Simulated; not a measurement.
Entries from a set of simulations; values are calculated unless marked as measured.

```
! title: ZrCu (Pm-3m): the cell at rest
! method: DFT PBEsol, scalar-relativistic, plane waves, PAW; PAW set soft_1
! program: unnamed code
! settings of one run: cutoff 420 eV, 16×16×16 k-mesh, Methfessel-Paxton occupations, smearing width 0.2 eV, PAW set soft 1
! cost: 3 runs, 15 s in all on 4 threads of Arm Neoverse V1, shared host (the runs of this entry)
! notes: The runs are without spin polarisation, although the cell has an odd electron count. The PAW files were made for PBE and serve the other functionals too.
! space group after relaxation (within 0.01 Å): Pm-3m
! lattice constant a: 3.225 Å
! lattice constant b: 3.225 Å
! lattice constant c: 3.225 Å
! volume per atom: 16.8 Å³
CELL_PARAMETERS angstrom
3.22507 0.00000 0.00000
0.00000 3.22507 0.00000
0.00000 0.00000 3.22507
ATOMIC_POSITIONS crystal
Zr 0.50000 0.50000 0.50000
Cu 0.00000 0.00000 0.00000
```

[Logs are printed without paths, hosts, clocks, repeated set-up lines and the standing remarks that a program may print on its own settings, such as how far it seeks lower states.]

[Hosts, paths, dates, database ids (printed as entryN), source tags and the programs' standing remarks are cut or masked in the printed files.]
